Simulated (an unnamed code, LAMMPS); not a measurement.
**A frame of amorphous polycarbonate of ethylene (as short chains C26O24H38) from 300 K (176 atoms): where an added charge goes**

Aim: add and remove one electron in a frame of amorphous polycarbonate of ethylene (as short chains C26O24H38) from 300 K (176 atoms), with atoms held and relaxed, and read trapping energy and localisation.

Calculated with the unnamed code; Kohn-Sham DFT, PBE+D3(BJ), PAW (set soft_2), plane waves.

## (1) Set-up

The cell holds 176 atoms: 52 C, 48 O and 76 H. Cell: a = 12.392 Å, b = 12.392 Å, c = 12.392 Å, α = 90.0°, β = 90.0°, γ = 90.0°. 2 polycarbonate of ethylene chains of 8 units with methyl end groups placed at random, at 1.28 g/cm³; overlaps pushed apart, then 20 ps at 800 K with MMFF94 bonds, angles, torsions, charges and radii (Halgren, J. Comput. Chem. 17, 490 (1996)) in harmonic and 12-6 forms. Snapshot after 30 ps at 300 K and fixed volume.

What the set-up can't give: The network of contacts between molecules at the start is that of the classical potential that made the cell, and needn't be the one that DFT or experiment would give. Only the Γ point is sampled, in a cell whose shortest periodic width is 12 Å.

## (2) Single point at the start

The forces at the start show how far the geometry lies from a minimum of this functional.

Input file input.yaml:

```yaml
crystal:
  lattice:
    - [12.39198, 0.0, 0.0]
    - [0.0, 12.39198, 0.0]
    - [0.0, 0.0, 12.39198]
  atoms:
    - { symbol: C, position: [0.41043, 0.97811, 0.72043] }
    - { symbol: O, position: [0.45434, 0.91992, 0.62844] }
    - { symbol: C, position: [0.56135, 0.94086, 0.62046] }
    - { symbol: O, position: [0.61344, 0.99944, 0.68671] }
    - { symbol: O, position: [0.60257, 0.89749, 0.53015] }
    - { symbol: C, position: [0.71058, 0.9191, 0.51931] }
    - { symbol: C, position: [0.7783, 0.82399, 0.56034] }
    - { symbol: O, position: [0.77255, 0.73239, 0.48774] }
    - { symbol: C, position: [0.82818, 0.6492, 0.52717] }
    - { symbol: O, position: [0.88555, 0.65239, 0.60855] }
    - { symbol: O, position: [0.79715, 0.55922, 0.47371] }
    - { symbol: C, position: [0.84858, 0.46056, 0.5138] }
    - { symbol: C, position: [0.7946, 0.4245, 0.6174] }
    - { symbol: O, position: [0.8005, 0.30948, 0.63479] }
    - { symbol: C, position: [0.89287, 0.28053, 0.6741] }
    - { symbol: O, position: [0.97467, 0.33301, 0.68042] }
    - { symbol: O, position: [0.88561, 0.17166, 0.68469] }
    - { symbol: C, position: [0.9849, 0.11623, 0.7096] }
    - { symbol: C, position: [0.03762, 0.06864, 0.61435] }
    - { symbol: O, position: [0.08397, 0.14423, 0.54308] }
    - { symbol: C, position: [0.01718, 0.17972, 0.46673] }
    - { symbol: O, position: [0.92512, 0.14454, 0.45886] }
    - { symbol: O, position: [0.04973, 0.27577, 0.42765] }
    - { symbol: C, position: [0.16394, 0.29248, 0.4306] }
    - { symbol: C, position: [0.19129, 0.35439, 0.52775] }
    - { symbol: O, position: [0.30303, 0.36833, 0.53192] }
    - { symbol: C, position: [0.34224, 0.44735, 0.46971] }
    - { symbol: O, position: [0.2906, 0.50937, 0.41327] }
    - { symbol: O, position: [0.44808, 0.45426, 0.49026] }
    - { symbol: C, position: [0.5041, 0.53976, 0.438] }
    - { symbol: C, position: [0.49557, 0.64365, 0.501] }
    - { symbol: O, position: [0.56947, 0.64755, 0.58966] }
    [... 138 atom lines left out ...]
    - { symbol: H, position: [0.56438, 0.95748, 0.10188] }
    - { symbol: H, position: [0.69772, 0.88724, 0.21382] }
    - { symbol: H, position: [0.71846, 0.77667, 0.12847] }
    - { symbol: H, position: [0.50525, 0.81776, 0.233] }
    - { symbol: H, position: [0.52785, 0.71265, 0.14302] }
    - { symbol: H, position: [0.60256, 0.72118, 0.27076] }
kpoints:
  mp_grid: { grid: [1, 1, 1] }
hamiltonian:
  xc: pbe
  dispersion: d3bj
scf:
  occupations: { method: fermi_dirac, width: 0.05 }
output:
  forces: true
```

Run with:

```
$ dft run input.yaml --threads 4 --pin off --max-ram 8192MiB --backend cpu --events-out ev --progress --plain --runs-dir out
```

Numbers of over 12 decimals in the logs are rounded to 6 here.

What it wrote:

```text
[...]
Pseudopotentials: kind: paw
Pseudopotential: C, paw, valence charge 4, recommended cutoff 420 eV (normal), C.paw
Pseudopotential: O, paw, valence charge 6, recommended cutoff 420 eV (normal), O.paw
Pseudopotential: H, paw, valence charge 1, recommended cutoff 420 eV (normal), H.paw
[...]
Crystal: 176 atoms, lattice volume = 1902.927 Å³
Basis set: ecut = 420 eV, 37193 PW (Γ), exchange–correlation on 180×180×180 points (8 copies of the dense FFT grid, shifted against one another)
Bands: 462, of which v1, the nominal top of the filled ones, is band 286 counted from 1 (285 counted from 0)
Symmetry: 1 space group operations
Space group: P1 (ITA 1), of the structure as read, at distance tolerance 1.2e-4 Å
k-points: 1
[...]
Initial density: superposition of atomic densities (neutral atoms: chi_scale 0, normalization atom), corrected by the library's trained network
Initial wavefunctions: pseudopotential atomic-orbital guess
[...]
SCF iter   1: F=—  HF=-41474.211961 eV  |F-HF|=—  |Δ(HF+E_count)|=         —  Δρ=4.90e-3  dr2=5.21e-1  ethr=1.77e-3  ⟨swp⟩=6.0  Hψ=2068  notcnv=0  defer=31
preconditioner: auto → Resta (q_TF=auto, 2.233 Å⁻¹)  ε∞=2.4  [insulator: Δε(μ)=5.088 eV  Ē_g=17.044 eV  σ=0.050 eV  W_gap=1.00  n_scr=364 (ndim 8)  ℏωp=20.4 eV  f_vac=0.281  D(μ)=0.00/eV (n_scr^D=0)  ε∞_Penn≈2.4]
SCF iter   2: F=—  HF=-41474.132623 eV  |F-HF|=—  |Δ(HF+E_count)|=   7.93e-2  Δρ=2.45e-3  dr2=1.16e-1  ethr=9.10e-5  ⟨swp⟩=2.0  Hψ=683  notcnv=0  defer=172
SCF iter   3: F=—  HF=-41474.137075 eV  |F-HF|=—  |Δ(HF+E_count)|=   4.45e-3  Δρ=1.43e-3  dr2=4.12e-2  ethr=2.03e-5  ⟨swp⟩=3.0  Hψ=567  notcnv=0  defer=42
automatic band count: iteration 3 solves 332 bands in place of 462: the levels show a gap, and the empty bands left out lie too high to hold charge; the band table lists the bands solved (type scf.n_extra_bands for more)
SCF iter   4: F=—  HF=-41474.131520 eV  |F-HF|=—  |Δ(HF+E_count)|=   5.55e-3  Δρ=4.81e-4  dr2=5.52e-3  ethr=7.21e-6  ⟨swp⟩=3.0  Hψ=568  notcnv=0  defer=42
SCF iter   5: F=—  HF=-41474.130937 eV  |F-HF|=—  |Δ(HF+E_count)|=   5.83e-4  Δρ=1.83e-4  dr2=8.72e-4  ethr=9.65e-7  ⟨swp⟩=2.0  Hψ=563  notcnv=0  defer=42
[...]
SCF iter   9: F=—  HF=-41474.134660 eV  |F-HF|=—  |Δ(HF+E_count)|=   7.13e-7  Δρ=5.74e-6  dr2=5.90e-7  ethr=6.40e-10  ⟨swp⟩=3.0  Hψ=576  notcnv=0  defer=42
SCF iter  10: F=-41474.134660 eV  HF=-41474.134660 eV  |F-HF|=3.38e-8  |Δ(HF+E_count)|=   6.09e-8  Δρ=2.05e-6  dr2=7.85e-8  ethr=1.75e-11  ⟨swp⟩=3.0  Hψ=1277  notcnv=0
SCF 1 converged in 10 iterations: F = -41474.134660 eV  dr2 = 7.85e-8
[...]
SCF converged after 10 iterations
Free energy (F): -41474.134660 eV
Harris-Foulkes:  -41474.134660 eV  (|F-HF|=3.38e-8)
Internal energy: -41474.134660 eV  (E = F + TS)
E sigma→0 (E₀):  -41474.134660 eV
Fermi energy:    1.662338 eV
--- Per-component energies (eV) ---
[...]
Σ components = -41474.134660   (vs F -41474.134660, Δ=0.00e0)
--- Forces (eV/Å), atoms counted from 1 ---
  atom   1  C     -1.18208910    -0.08329872    -0.11093867
  atom   2  O      0.81196346     0.10239343     0.24559889
  atom   3  C      0.92217984     2.09182608     2.22534336
  atom   4  O     -1.68712446    -2.16217834    -2.20307780
[...]
atom 176  H     -0.43614916    -0.33286688    -0.16052528
  max |Σ_I F_I| component: 1.49e-4 eV/Å
```

It took 8.1 s on 4 threads of AMD EPYC 9R45, shared host; peak memory 2.7 GiB; 30 s of CPU time.

The column dr2 measures how far the density is from self-consistency, as an energy; F and HF (Harris–Foulkes) agree once it is small.

The r.m.s. force at the start is 0.94 eV/Å.

## (3) Relaxation

With the cell held, the atoms are moved downhill towards a nearby minimum.

Input file input.yaml:

```yaml
crystal:
  lattice:
    - [12.39198, 0.0, 0.0]
    - [0.0, 12.39198, 0.0]
    - [0.0, 0.0, 12.39198]
  atoms:
    [... the 176 atom lines of step 2 ...]
kpoints:
  mp_grid: { grid: [1, 1, 1] }
hamiltonian:
  xc: pbe
  dispersion: d3bj
scf:
  occupations: { method: fermi_dirac, width: 0.05 }
output:
  forces: true
relax:
  f_tol: 0.05
  max_steps: 120
```

What it wrote:

```text
[...]
Crystal: 176 atoms, lattice volume = 1902.927 Å³
Basis set: ecut = 420 eV, 37193 PW (Γ), exchange–correlation on 180×180×180 points (8 copies of the dense FFT grid, shifted against one another)
Bands: 462, of which v1, the nominal top of the filled ones, is band 286 counted from 1 (285 counted from 0)
Symmetry: 1 space group operations
[...]
k-points: 1
[...]
SCF iter   1: F=—  HF=-41474.211959 eV  |F-HF|=—  |Δ(HF+E_count)|=         —  Δρ=4.90e-3  dr2=5.21e-1  ethr=1.77e-3  ⟨swp⟩=6.0  Hψ=2068  notcnv=0  defer=31
[...]
SCF iter   6: F=—  HF=-41474.134707 eV  |F-HF|=—  |Δ(HF+E_count)|=   1.40e-4  Δρ=1.03e-4  dr2=1.88e-4  ethr=1.53e-7  ⟨swp⟩=2.0  Hψ=564  notcnv=0  defer=172
SCF iter   7: F=-41474.134656 eV  HF=-41474.134662 eV  |F-HF|=6.57e-6  |Δ(HF+E_count)|=   4.45e-5  Δρ=3.06e-5  dr2=1.68e-5  ethr=1.09e-8  ⟨swp⟩=2.0  Hψ=1488  notcnv=0
SCF 1 converged in 7 iterations: F = -41474.134656 eV  dr2 = 1.68e-5
[...]
relax step   1: F+E_penalty+E_count = -41474.13465558 eV  Δ(F+E_penalty+E_count) = +0.000e0 eV  max|allowed force component| = 3.326e0 eV/Å  Δτ_max = 0.0000 Å  (7 SCF iters, dr2 threshold 6.25e-5 eV, accepted)
[...]
relax step   2: F+E_penalty+E_count = -41479.32518027 eV  Δ(F+E_penalty+E_count) = -5.191e0 eV  max|allowed force component| = 2.036e0 eV/Å  Δτ_max = 0.1992 Å  (7 SCF iters, dr2 threshold 1.00e-4 eV, accepted)
[...]
relax step   3: F+E_penalty+E_count = -41480.73807167 eV  Δ(F+E_penalty+E_count) = -1.413e0 eV  max|allowed force component| = 1.741e0 eV/Å  Δτ_max = 0.1942 Å  (7 SCF iters, dr2 threshold 1.00e-4 eV, accepted)
relax step   4: F+E_penalty+E_count = -41481.24445777 eV  Δ(F+E_penalty+E_count) = -5.064e-1 eV  max|allowed force component| = 5.025e-1 eV/Å  Δτ_max = 0.2000 Å  (7 SCF iters, dr2 threshold 1.00e-4 eV, accepted)
relax step   5: F+E_penalty+E_count = -41481.47195856 eV  Δ(F+E_penalty+E_count) = -2.275e-1 eV  max|allowed force component| = 6.343e-1 eV/Å  Δτ_max = 0.1949 Å  (7 SCF iters, dr2 threshold 2.10e-5 eV, accepted)
relax step   6: F+E_penalty+E_count = -41481.57852046 eV  Δ(F+E_penalty+E_count) = -1.066e-1 eV  max|allowed force component| = 4.424e-1 eV/Å  Δτ_max = 0.1795 Å  (7 SCF iters, dr2 threshold 3.35e-5 eV, accepted)
relax step   7: F+E_penalty+E_count = -41481.64188605 eV  Δ(F+E_penalty+E_count) = -6.337e-2 eV  max|allowed force component| = 4.559e-1 eV/Å  Δτ_max = 0.1693 Å  (7 SCF iters, dr2 threshold 9.53e-5 eV, accepted)
relax step   8: F+E_penalty+E_count = -41481.68487001 eV  Δ(F+E_penalty+E_count) = -4.298e-2 eV  max|allowed force component| = 5.243e-1 eV/Å  Δτ_max = 0.1446 Å  (6 SCF iters, dr2 threshold 1.00e-4 eV, accepted)
relax step   9: F+E_penalty+E_count = -41481.71450071 eV  Δ(F+E_penalty+E_count) = -2.963e-2 eV  max|allowed force component| = 3.191e-1 eV/Å  Δτ_max = 0.0876 Å  (6 SCF iters, dr2 threshold 1.00e-4 eV, accepted)
relax step  10: F+E_penalty+E_count = -41481.73437540 eV  Δ(F+E_penalty+E_count) = -1.987e-2 eV  max|allowed force component| = 1.375e-1 eV/Å  Δτ_max = 0.0849 Å  (6 SCF iters, dr2 threshold 3.77e-5 eV, accepted)
relax step  11: F+E_penalty+E_count = -41481.74900851 eV  Δ(F+E_penalty+E_count) = -1.463e-2 eV  max|allowed force component| = 1.313e-1 eV/Å  Δτ_max = 0.1085 Å  (8 SCF iters, dr2 threshold 3.51e-6 eV, accepted)
relax step  12: F+E_penalty+E_count = -41481.75949688 eV  Δ(F+E_penalty+E_count) = -1.049e-2 eV  max|allowed force component| = 1.218e-1 eV/Å  Δτ_max = 0.1200 Å  (8 SCF iters, dr2 threshold 3.20e-6 eV, accepted)
relax step  13: F+E_penalty+E_count = -41481.76733415 eV  Δ(F+E_penalty+E_count) = -7.837e-3 eV  max|allowed force component| = 1.436e-1 eV/Å  Δτ_max = 0.0780 Å  (7 SCF iters, dr2 threshold 1.27e-5 eV, accepted)
relax step  14: F+E_penalty+E_count = -41481.77720373 eV  Δ(F+E_penalty+E_count) = -9.870e-3 eV  max|allowed force component| = 2.073e-1 eV/Å  Δτ_max = 0.1382 Å  (7 SCF iters, dr2 threshold 1.77e-5 eV, accepted)
relax step  15: F+E_penalty+E_count = -41481.78300888 eV  Δ(F+E_penalty+E_count) = -5.805e-3 eV  max|allowed force component| = 1.544e-1 eV/Å  Δτ_max = 0.0973 Å  (6 SCF iters, dr2 threshold 4.30e-5 eV, accepted)
relax step  16: F+E_penalty+E_count = -41481.78989241 eV  Δ(F+E_penalty+E_count) = -6.884e-3 eV  max|allowed force component| = 1.230e-1 eV/Å  Δτ_max = 0.0905 Å  (7 SCF iters, dr2 threshold 1.32e-5 eV, accepted)
relax step  17: F+E_penalty+E_count = -41481.79474001 eV  Δ(F+E_penalty+E_count) = -4.848e-3 eV  max|allowed force component| = 1.473e-1 eV/Å  Δτ_max = 0.0877 Å  (7 SCF iters, dr2 threshold 8.39e-6 eV, accepted)
relax step  18: F+E_penalty+E_count = -41481.79719030 eV  Δ(F+E_penalty+E_count) = -2.450e-3 eV  max|allowed force component| = 1.354e-1 eV/Å  Δτ_max = 0.0979 Å  (7 SCF iters, dr2 threshold 1.38e-5 eV, accepted)
relax step  19: F+E_penalty+E_count = -41481.80251531 eV  Δ(F+E_penalty+E_count) = -5.325e-3 eV  max|allowed force component| = 5.636e-2 eV/Å  Δτ_max = 0.0595 Å  (6 SCF iters, dr2 threshold 1.55e-5 eV, accepted)
relax step  20: F+E_penalty+E_count = -41481.80561566 eV  Δ(F+E_penalty+E_count) = -3.100e-3 eV  max|allowed force component| = 5.825e-2 eV/Å  Δτ_max = 0.0801 Å  (9 SCF iters, accepted)
relax step  21: F+E_penalty+E_count = -41481.80825963 eV  Δ(F+E_penalty+E_count) = -2.644e-3 eV  max|allowed force component| = 7.264e-2 eV/Å  Δτ_max = 0.1229 Å  (9 SCF iters, accepted)
relax step  22: F+E_penalty+E_count = -41481.81063157 eV  Δ(F+E_penalty+E_count) = -2.372e-3 eV  max|allowed force component| = 6.877e-2 eV/Å  Δτ_max = 0.1213 Å  (7 SCF iters, dr2 threshold 5.28e-6 eV, accepted)
relax step  23: F+E_penalty+E_count = -41481.81300471 eV  Δ(F+E_penalty+E_count) = -2.373e-3 eV  max|allowed force component| = 5.286e-2 eV/Å  Δτ_max = 0.0652 Å  (7 SCF iters, dr2 threshold 4.24e-6 eV, accepted)
relax step  24: F+E_penalty+E_count = -41481.81642224 eV  Δ(F+E_penalty+E_count) = -3.418e-3 eV  max|allowed force component| = 1.012e-1 eV/Å  Δτ_max = 0.0703 Å  (9 SCF iters, accepted)
relax step  25: F+E_penalty+E_count = -41481.81970324 eV  Δ(F+E_penalty+E_count) = -3.281e-3 eV  max|allowed force component| = 9.009e-2 eV/Å  Δτ_max = 0.0785 Å  (7 SCF iters, dr2 threshold 6.05e-6 eV, accepted)
relax step  26: F+E_penalty+E_count = -41481.82142195 eV  Δ(F+E_penalty+E_count) = -1.719e-3 eV  max|allowed force component| = 1.685e-1 eV/Å  Δτ_max = 0.1987 Å  (8 SCF iters, dr2 threshold 6.44e-6 eV, accepted)
relax step  27: F+E_penalty+E_count = -41481.82522914 eV  Δ(F+E_penalty+E_count) = -3.807e-3 eV  max|allowed force component| = 1.518e-1 eV/Å  Δτ_max = 0.0326 Å  (5 SCF iters, dr2 threshold 2.25e-5 eV, accepted)
relax step  28: F+E_penalty+E_count = -41481.74569923 eV  Δ(F+E_penalty+E_count) = +7.953e-2 eV  max|allowed force component| = 3.552e-1 eV/Å  Δτ_max = 0.2000 Å  (7 SCF iters, dr2 threshold 1.87e-5 eV, rejected (line search))
relax step  29: F+E_penalty+E_count = -41481.83055636 eV  Δ(F+E_penalty+E_count) = -5.327e-3 eV  max|allowed force component| = 6.349e-2 eV/Å  Δτ_max = 0.0321 Å  (9 SCF iters, accepted)
relax step  30: F+E_penalty+E_count = -41481.83242517 eV  Δ(F+E_penalty+E_count) = -1.869e-3 eV  max|allowed force component| = 2.128e-2 eV/Å  Δτ_max = 0.1000 Å  (9 SCF iters, accepted)
relax step  31: F+E_penalty+E_count = -41481.83501916 eV  Δ(F+E_penalty+E_count) = -2.594e-3 eV  max|allowed force component| = 3.678e-2 eV/Å  Δτ_max = 0.0687 Å  (9 SCF iters, accepted)
[...]
relax step  32: F+E_penalty+E_count = -41481.83648767 eV  Δ(F+E_penalty+E_count) = -1.469e-3 eV  max|allowed force component| = 2.809e-2 eV/Å  Δτ_max = 0.0777 Å  (9 SCF iters, accepted)
SCF converged after 9 iterations
Free energy (F): -41481.836488 eV
[...]
Internal energy: -41481.836488 eV  (E = F + TS)
E sigma→0 (E₀):  -41481.836488 eV
Fermi energy:    1.808190 eV
[...]
Σ components = -41481.836488   (vs F -41481.836488, Δ=0.00e0)
--- Forces (eV/Å), atoms counted from 1 ---
  atom   1  C     -0.01062060     0.00150599     0.01361550
  atom   2  O     -0.00238138     0.00608169     0.00086475
  atom   3  C      0.00651202    -0.00895941    -0.00889819
  atom   4  O      0.00276866     0.00036006     0.00275019
[...]
atom 176  H     -0.00023821     0.00488155    -0.00329418
  max |Σ_I F_I| component: 1.19e-4 eV/Å
--- Relaxed structure (32 steps of the walk, 31 accepted, 0 SCFs on fresh bases) ---
  F+E_penalty+E_count = -41481.83648767 eV   max|allowed force component| = 2.809e-2 eV/Å
  atoms:
    - { symbol: C, position: [0.466182, 0.914723, 0.731790] }
    - { symbol: O, position: [0.507921, 0.900324, 0.623656] }
    - { symbol: C, position: [0.609903, 0.933393, 0.609913] }
    - { symbol: O, position: [0.667626, 0.975149, 0.677252] }
[...]
- { symbol: H, position: [0.539383, 0.721729, 0.271803] }
```

The job ended after 3.5 min (4 threads; peak memory 2.7 GiB; 13 min of CPU time).

The relaxation converged after 32 steps, 7.70 eV below its start, with a largest force component of 0.028 eV/Å.

[end of part 1 of 4]

[Logs are printed without paths, hosts, clocks, repeated set-up lines and the standing remarks that a program may print on its own settings, such as how far it seeks lower states.]

[Hosts, paths, dates, database ids (printed as entryN), source tags and the programs' standing remarks are cut or masked in the printed files.]

[The MMFF94 radii named for the starting cell were scaled by 0.96; in molecules described by MMFF94, hydrogen bound to N, O or S took a small fixed 12-6 site in their place.]
